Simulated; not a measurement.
LaYO2F2 (P4mm):

```cif
data_structure
_symmetry_space_group_name_H-M 'P4mm'
_symmetry_Int_Tables_number 99
_cell_length_a 3.9734
_cell_length_b 3.9734
_cell_length_c 5.7076
_cell_angle_alpha 90.000
_cell_angle_beta 90.000
_cell_angle_gamma 90.000
_cell_volume 90.11
loop_
_atom_site_label
_atom_site_type_symbol
_atom_site_symmetry_multiplicity
_atom_site_Wyckoff_symbol
_atom_site_fract_x
_atom_site_fract_y
_atom_site_fract_z
_atom_site_occupancy
La1 La 1 a 0.00000 0.00000 0.71423 1
Y1 Y 1 b 0.50000 0.50000 0.29086 1
F1 F 2 c 0.50000 0.00000 0.01056 1
O1 O 2 c 0.50000 0.00000 0.48690 1
```

Q: How large are the leading components of χ(2) far below the gap, by density functional theory with PBE, without spin-orbit coupling?

A: By program:

```
component  unnamed, PBE, with local fields (pm/V)
      xxz                                    0.0
      yyz                                    0.0
      zzz                                    0.2
```

Sizes are given without sign. The space group P4mm has no centre of inversion. A semilocal gap that is too small makes χ(2) too large.

Cells made by substitution are models, which may or may not match a known phase.

Run times and hardware (PBE, LaYO2F2, 6 atoms, k-mesh 6×6×4, cutoff 420 eV), all on 2 threads of AMD EPYC 9R45 (Zen 5), shared host:

| run | wall time |
| --- | --- |
| cell relaxation | 12 s |
| SCF and bands | 2.5 s |
| dielectric response | 66 s |

[Logs are printed without paths, hosts, clocks, repeated set-up lines and the standing remarks that a program may print on its own settings, such as how far it seeks lower states.]
